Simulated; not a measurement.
# Re (P6_3/mmc) as a conductor: channels at the Fermi level, part 2 of 3

Is Re (P6_3/mmc) a good ballistic conductor?

unnamed code; plane-wave DFT, RPBE, PAW files; ballistic transport by layer matching (Landauer), zero bias.

So far, lead conductance per cell (G₀): step 3 (current along the normal of (001)) 1.31.

## 4. Current along the normal of (100)

The cell is set up so that its first two vectors span the (100) plane. A perfect crystal passes every channel, so the count of right-moving states at the Fermi level is the result.

System of this step: Re. It takes space group P6_3/mmc (No. 194, hexagonal). The conventional cell has a = 2.761 Å, b = 2.761 Å, c = 4.458 Å, α = 90.00°, β = 90.00°, γ = 120.00°. Re has 12 Re at 2.74 to 2.76 Å nearest. built on the (1 0 0) plane.

The input, input.yaml:

```yaml
crystal:
  lattice:
    - [2.7608, 0.0, 0.0]
    - [0.0, 4.4582, 0.0]
    - [0.0, 0.0, 4.7818458696]
  atoms:
    - { symbol: Re, position: [0.5, 0.75, 0.1666666667] }
    - { symbol: Re, position: [0.0, 0.25, 0.3333333333] }
    - { symbol: Re, position: [0.0, 0.75, 0.6666666667] }
    - { symbol: Re, position: [0.5, 0.25, 0.8333333333] }
hamiltonian:
  xc: rpbe
scf:
  occupations: { method: methfessel_paxton, width: 0.05 }
kpoints:
  mp_grid: { grid: [14, 9, 8] }
output:
  transmission:
    leads: [[0, 0]]
    kmesh: [30, 18]
    e_range: [-0.27, 0.27]
    de: 0.036
```

On the command line:

```console
$ dft run input.yaml --threads 2 --pin off --max-ram 4096MiB --backend cpu --events-out ev --progress --plain --runs-dir out
```

Numbers of over 12 decimals in the logs are rounded to 6 here.

What it wrote:

```text
[...]
Crystal: 4 atoms, lattice volume = 58.856 Å³
Basis set: ecut = 420 eV, 1149 PW (Γ)
Bands: 36, of which v1, the nominal top of the filled ones, is band 30 counted from 1 (29 counted from 0)
Symmetry: 16 space group operations
[...]
k-points: 200 of 1008
[...]
SCF iter   1: F=—  HF=-43523.990132 eV  |F-HF|=—  |Δ(HF+E_count)|=         —  Δρ=7.90e-3  dr2=1.30e-2  ethr=1.77e-3  ⟨swp⟩=5.4  Hψ=24843  notcnv=0
[...]
SCF iter   5: F=-43523.998393 eV  HF=-43523.998393 eV  |F-HF|=2.30e-8  |Δ(HF+E_count)|=   4.49e-7  S|Δr|=    0.00e0  Δρ=1.52e-5  dr2=5.63e-8  ethr=1.67e-10  ⟨swp⟩=5.0  Hψ=18696  notcnv=0
SCF 1 converged in 5 iterations: F = -43523.998393 eV  dr2 = 5.63e-8
[...]
transmission: 160 of 1600 steps passed
transmission: 320 of 1600 steps passed
[...]
transmission: 1600 of 1600 steps passed
SCF converged after 5 iterations
[...]
Free energy (F): -43523.998393 eV
[...]
Internal energy: -43523.998397 eV  (E = F + TS)
E sigma→0 (E₀):  -43523.998394 eV
Entropy (-TS):   0.000004 eV (0.001 meV/atom)
Fermi energy:    24.059706 eV
[...]
--- Band table (eV; the first three rows and the last of 200) ---
  k-point 0: bands = [... 26 lower, 22.6993, 23.3393, 23.3394, 23.4826, 24.2696, 24.2698, 24.6569, 27.4497, ... 2 higher]
  k-point 1: bands = [... 26 lower, 22.8660, 23.2228, 23.3901, 23.4775, 23.9038, 24.1442, 24.3192, 27.5367, ... 2 higher]
  k-point 2: bands = [... 26 lower, 22.8962, 23.0239, 23.0779, 23.3293, 23.8250, 23.8841, 24.0590, 26.8840, ... 2 higher]
  k-point 199: bands = [... 26 lower, 24.4787, 24.4787, 24.9687, 24.9687, 25.4088, 25.4088, 28.3420, 28.3420, ... 2 higher]
--- Transmission ---
  basis      : 107 plane waves across, 10 finite elements along
  points     : 160, standing for a mesh of 30 x 18
[...]
crystal 0  : Re4, at the sites [0, 0], period 4.7818 Å: whole cells are its period
[...]
filled         : 0.8 meV under the level at which it is neutral
    channels       : 1.788889e0 a spin
[...]
slowest decay  : 0.0372 /Å at (0.2667, 0.1111)
```

Elapsed: 24 min, on 2 threads of Arm Neoverse N1, shared host; peak memory 0.51 GiB; 23 min of CPU time.

Numbers from this step:

| Item | Value |
| --- | --- |
| free energy | -43523.9984 eV |
| Fermi energy | 24.06 eV |
| cell area | 12.31 Å² |
| ballistic conductance of the lead | 1.14e15 S/m² |
| estimated errors of the lead's conductance | 0, 8.2, 0 % (band edges, k-mesh, distance from neutral) |
| lead conductance per cell | 1.812 G₀ |

Per spin. The open channels, zone mean, lead by energy, zero at the Fermi level:

```
energy (eV)  open channels, zone mean, lead
     -0.270                            2.17
     -0.234                            2.14
     -0.198                            2.11
     -0.162                            2.06
     -0.126                            1.95
     -0.090                            1.93
     -0.054                            1.86
     -0.018                            1.84
      0.018                            1.79
      0.054                            1.76
      0.090                            1.76
      0.126                            1.81
      0.162                            1.82
      0.198                            1.76
      0.234                            1.67
      0.270                            1.71
```

Open channels over k1 and k2. At -0.0180 eV from the Fermi level (the log's summary may quote the solved energy on the other side of it).

Ten even steps from '_' (0.00) to '@' (8.00):
```
++++++##++::__::::::::::::----------::::::::::::__::++##++++
####++++::::__..::::::::------::------::::::::..__::::++++##
##++++++::______::::::::----::::::----::::::::______::++++++
::::++::::______..::::::::::::::::::::::::::..______::::++::
::::::::__________......::::::::::::::......__________::::::
::::::____________........::::::::::........____________::::
________________............::::::............______________
______________........::++--++++++--++::........____________
______________..::----##++**######**++##----::..____________
______________........::++--++++++--++::........____________
________________............::::::............______________
::::::____________........::::::::::........____________::::
::::::::__________......::::::::::::::......__________::::::
::::++::::______..::::::::::::::::::::::::::..______::::++::
##++++++::______::::::::----::::::----::::::::______::++++++
####++++::::__..::::::::------::------::::::::..__::::++++##
++++++##++::__::::::::::::----------::::::::::::__::++##++++
@@@@@@##::::######::::::::::++++++::::::::::######::::##@@@@
```
Columns: k1 (b1) from -0.5 to 0.467; rows upwards: k2 (b2) from -0.5 to 0.444.

K parallel (0, 0); listed up to 1.5 Å⁻¹. Im kz of the slowest decaying states against energy, zero at the Fermi level:

```
energy (eV)  decay 1 (Å⁻¹)  decay 2 (Å⁻¹)  decay 3 (Å⁻¹)  decay 4 (Å⁻¹)
     -0.270          0.244          0.290          0.481           1.47
     -0.234          0.252          0.299          0.483           1.47
     -0.198          0.259          0.309          0.485           1.46
     -0.162          0.266          0.318          0.487           1.46
     -0.126          0.272          0.327          0.489           1.46
     -0.090          0.279          0.335          0.490           1.46
     -0.054          0.284          0.343          0.492           1.46
     -0.018          0.290          0.351          0.494           1.46
      0.018          0.296          0.358          0.496           1.46
      0.054          0.301          0.365          0.498           1.45
      0.090          0.306          0.372          0.500           1.45
      0.126          0.311          0.379          0.502           1.45
      0.162          0.315          0.385          0.503           1.45
      0.198          0.320          0.392          0.505           1.45
      0.234         0.0588         0.0701          0.324          0.398
      0.270         0.0989          0.110          0.329          0.404
```

The ballistic conductance of the lead is 1.1e15 S/m², 26 % under the 1.5e15 S/m² of the last finished run.

## 5. Current along the normal of (110)

The cell is set up so that its first two vectors span the (110) plane. A perfect crystal passes every channel, so the count of right-moving states at the Fermi level is the result.

This run holds the same structure in another cell (a 2.761 → 4.458 Å, b 4.458 → 4.782 Å, c 4.782 → 2.761 Å).

The input, input.yaml:

```yaml
crystal:
  lattice:
    - [4.4582, 0.0, 0.0]
    - [0.0, 4.7818458696, 0.0]
    - [0.0, 0.0, 2.7608]
  atoms:
    - { symbol: Re, position: [0.25, 0.3333333333, 0.0] }
    - { symbol: Re, position: [0.75, 0.6666666667, 0.0] }
    - { symbol: Re, position: [0.75, 0.1666666667, 0.5] }
    - { symbol: Re, position: [0.25, 0.8333333333, 0.5] }
hamiltonian:
  xc: rpbe
scf:
  occupations: { method: methfessel_paxton, width: 0.05 }
kpoints:
  mp_grid: { grid: [9, 8, 14] }
output:
  transmission:
    leads: [[0, 0]]
    kmesh: [18, 18]
    e_range: [-0.27, 0.27]
    de: 0.036
```

What it wrote:

```text
[...]
Crystal: 4 atoms, lattice volume = 58.856 Å³
Basis set: ecut = 420 eV, 1149 PW (Γ)
Bands: 36, of which v1, the nominal top of the filled ones, is band 30 counted from 1 (29 counted from 0)
Symmetry: 16 space group operations
[...]
k-points: 200 of 1008
[...]
SCF iter   1: F=—  HF=-43523.990145 eV  |F-HF|=—  |Δ(HF+E_count)|=         —  Δρ=7.90e-3  dr2=1.30e-2  ethr=1.77e-3  ⟨swp⟩=5.4  Hψ=24887  notcnv=0
[...]
SCF iter   5: F=-43523.998393 eV  HF=-43523.998393 eV  |F-HF|=2.29e-8  |Δ(HF+E_count)|=   4.51e-7  S|Δr|=    0.00e0  Δρ=1.52e-5  dr2=5.61e-8  ethr=1.67e-10  ⟨swp⟩=5.0  Hψ=18657  notcnv=0
SCF 1 converged in 5 iterations: F = -43523.998393 eV  dr2 = 5.61e-8
[...]
transmission: 40 of 400 steps passed
transmission: 80 of 400 steps passed
[...]
transmission: 400 of 400 steps passed
SCF converged after 5 iterations
[...]
Free energy (F): -43523.998393 eV
[...]
Internal energy: -43523.998397 eV  (E = F + TS)
E sigma→0 (E₀):  -43523.998394 eV
Entropy (-TS):   0.000004 eV (0.001 meV/atom)
Fermi energy:    24.059706 eV
[...]
--- Band table (eV; the first three rows and the last of 200) ---
  k-point 0: bands = [... 26 lower, 22.6993, 23.3393, 23.3394, 23.4826, 24.2696, 24.2698, 24.6569, 27.4497, ... 2 higher]
  k-point 1: bands = [... 26 lower, 22.8633, 23.2218, 23.4765, 23.5160, 23.9454, 24.0810, 24.3560, 27.5324, ... 2 higher]
  k-point 2: bands = [... 26 lower, 22.9225, 23.0845, 23.2302, 23.6147, 23.6165, 23.9097, 24.2439, 27.4977, ... 2 higher]
  k-point 199: bands = [... 26 lower, 24.4787, 24.4787, 24.9687, 24.9687, 25.4088, 25.4088, 28.3420, 28.3420, ... 2 higher]
--- Transmission ---
  basis      : 181 plane waves across, 4 finite elements along
  points     : 100, standing for a mesh of 18 x 18
[...]
crystal 0  : Re4, at the sites [0, 0], period 2.7608 Å: whole cells are its period
[...]
filled         : 0.1 meV over the level at which it is neutral
    channels       : 3.123457e0 a spin
[...]
slowest decay  : 0.0407 /Å at (0.0000, 0.4444)
```

It took 26 min on 2 threads; peak memory 0.58 GiB.

This step gave:

| Property | Result |
| --- | --- |
| cell area | 21.32 Å² |
| ballistic conductance of the lead | 1.13e15 S/m² |
| estimated errors of the lead's conductance | 0, 7.9, 0 % (band edges, k-mesh, distance from neutral) |
| lead conductance per cell | 3.114 G₀ |

Per spin. The open channels, zone mean, lead by energy, zero at the Fermi level:

```
energy (eV)  open channels, zone mean, lead
     -0.270                            3.81
     -0.234                            3.73
     -0.198                            3.70
     -0.162                            3.65
     -0.126                            3.36
     -0.090                            3.37
     -0.054                            3.28
     -0.018                            3.08
      0.018                            3.12
      0.054                            3.01
      0.090                            3.03
      0.126                            3.04
      0.162                            3.14
      0.198                            3.06
      0.234                            2.98
      0.270                            2.95
```

Open channels over k1 and k2. At -0.0180 eV from the Fermi level (the log's summary may quote the solved energy on the other side of it).

Ten even steps from '0' (0.0) to '9' (10.0):
```
955222200000222255
955532221212223555
655553111411135555
653331112521113335
664441112421114446
854422113531122445
856222213531222265
434422224642222443
434442224642224443
434422224642222443
856222213531222265
854422113531122445
664441112421114446
653331112521113335
655553111411135555
955532221212223555
955222200000222255
846222200000222264
```
Columns: k1 (b1) from -0.5 to 0.444; rows upwards: k2 (b2) from -0.5 to 0.444.

K parallel (0, 0); listed up to 1.5 Å⁻¹. Table of Im kz of the slowest decaying states by energy, zero at the Fermi level:

```
energy (eV)  decay 1 (Å⁻¹)  decay 2 (Å⁻¹)  decay 3 (Å⁻¹)  decay 4 (Å⁻¹)
     -0.270          0.290          0.414          0.414          0.509
     -0.234          0.300          0.415          0.417          0.511
     -0.198          0.310          0.416          0.421          0.514
     -0.162          0.319          0.417          0.424          0.516
     -0.126          0.327          0.417          0.427          0.518
     -0.090          0.335          0.418          0.430          0.519
     -0.054          0.343          0.419          0.433          0.521
     -0.018         0.0103          0.350          0.420          0.436
      0.018         0.0783          0.358          0.420          0.439
      0.054          0.109          0.365          0.421          0.442
      0.090          0.131          0.371          0.422          0.445
      0.126          0.150          0.378          0.422          0.447
      0.162          0.165          0.384          0.423          0.450
      0.198          0.179          0.390          0.424          0.453
      0.234         0.0565         0.0787          0.191          0.396
      0.270         0.0885          0.153          0.203          0.401
```

The ballistic conductance of the lead is 1.1e15 S/m², 0.79 % under the 1.1e15 S/m² of the last finished run, within the error estimates, leads' steps apart, of 8.2 and 7.9 %.

(Continued in part 3 of 3.)

[Logs are printed without paths, hosts, clocks, repeated set-up lines and the standing remarks that a program may print on its own settings, such as how far it seeks lower states.]

[Hosts, paths, dates, database ids (printed as entryN), source tags and the programs' standing remarks are cut or masked in the printed files.]
